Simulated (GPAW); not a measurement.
Planning a run of GPAW 26.7.0 on BeSe (F-43m). The input:

```python
import json
import numpy as np
from gpaw.mpi import world
from gpaw.response.g0w0 import G0W0

gw = G0W0('full.gpw',
    filename='gw',
    kpts=[0, 12],
    bands=(2, 6),
    ecut=100,
    nbands=73,
    integrate_gamma='WS',
    ppa=True)
gw.calculate()
res = {mode: {k: v for k, v in r.items() if k != 'sigma_eskwn'}
       for mode, r in gw.all_results.items()}

if world.rank == 0:
    with open('result.json', 'w') as f:
        json.dump(res, f, default=lambda x: x.tolist())
```

The database entry behind the starting cell differs from later determinations by our own check (about 1.3 % short), so it need not match the best structure at ambient conditions.

```sh
mpirun -n 4 gpaw python run.py
```

The stored states that it reads are on a 6×6×6 mesh. Symmetry: F-43m, No. 216, cubic system. Conventional cell: a = 5.070 Å, b = 5.070 Å, c = 5.070 Å, α = 90.00°, β = 90.00°, γ = 90.00°. Nearest to Be lie 4 Se at 2.20 Å. Se has 4 Be at 2.20 Å nearest. Farther neighbours and most contacts between anions are not listed.

Q: Estimate wall time and host memory on 4 MPI ranks of Arm Neoverse V2, shared host.

It took 35 s; on shared hardware allow 17 s to 70 s. Peak host memory was 1.1 GiB.

The screening grows as filled bands × empty bands × pairs of k points, times the square of the screening basis for the matrix.

[Paths, hosts, dates, memory and timing lines, banners, echoed tables and standing remarks are left out of the program output.]

[Logs are printed without paths, hosts, clocks, repeated set-up lines and the standing remarks that a program may print on its own settings, such as how far it seeks lower states.]

[Runs of the session that timed out or met a known fault of the program may be left out.]

[Hosts, paths, dates, database ids (printed as entryN), source tags and the programs' standing remarks are cut or masked in the printed files.]
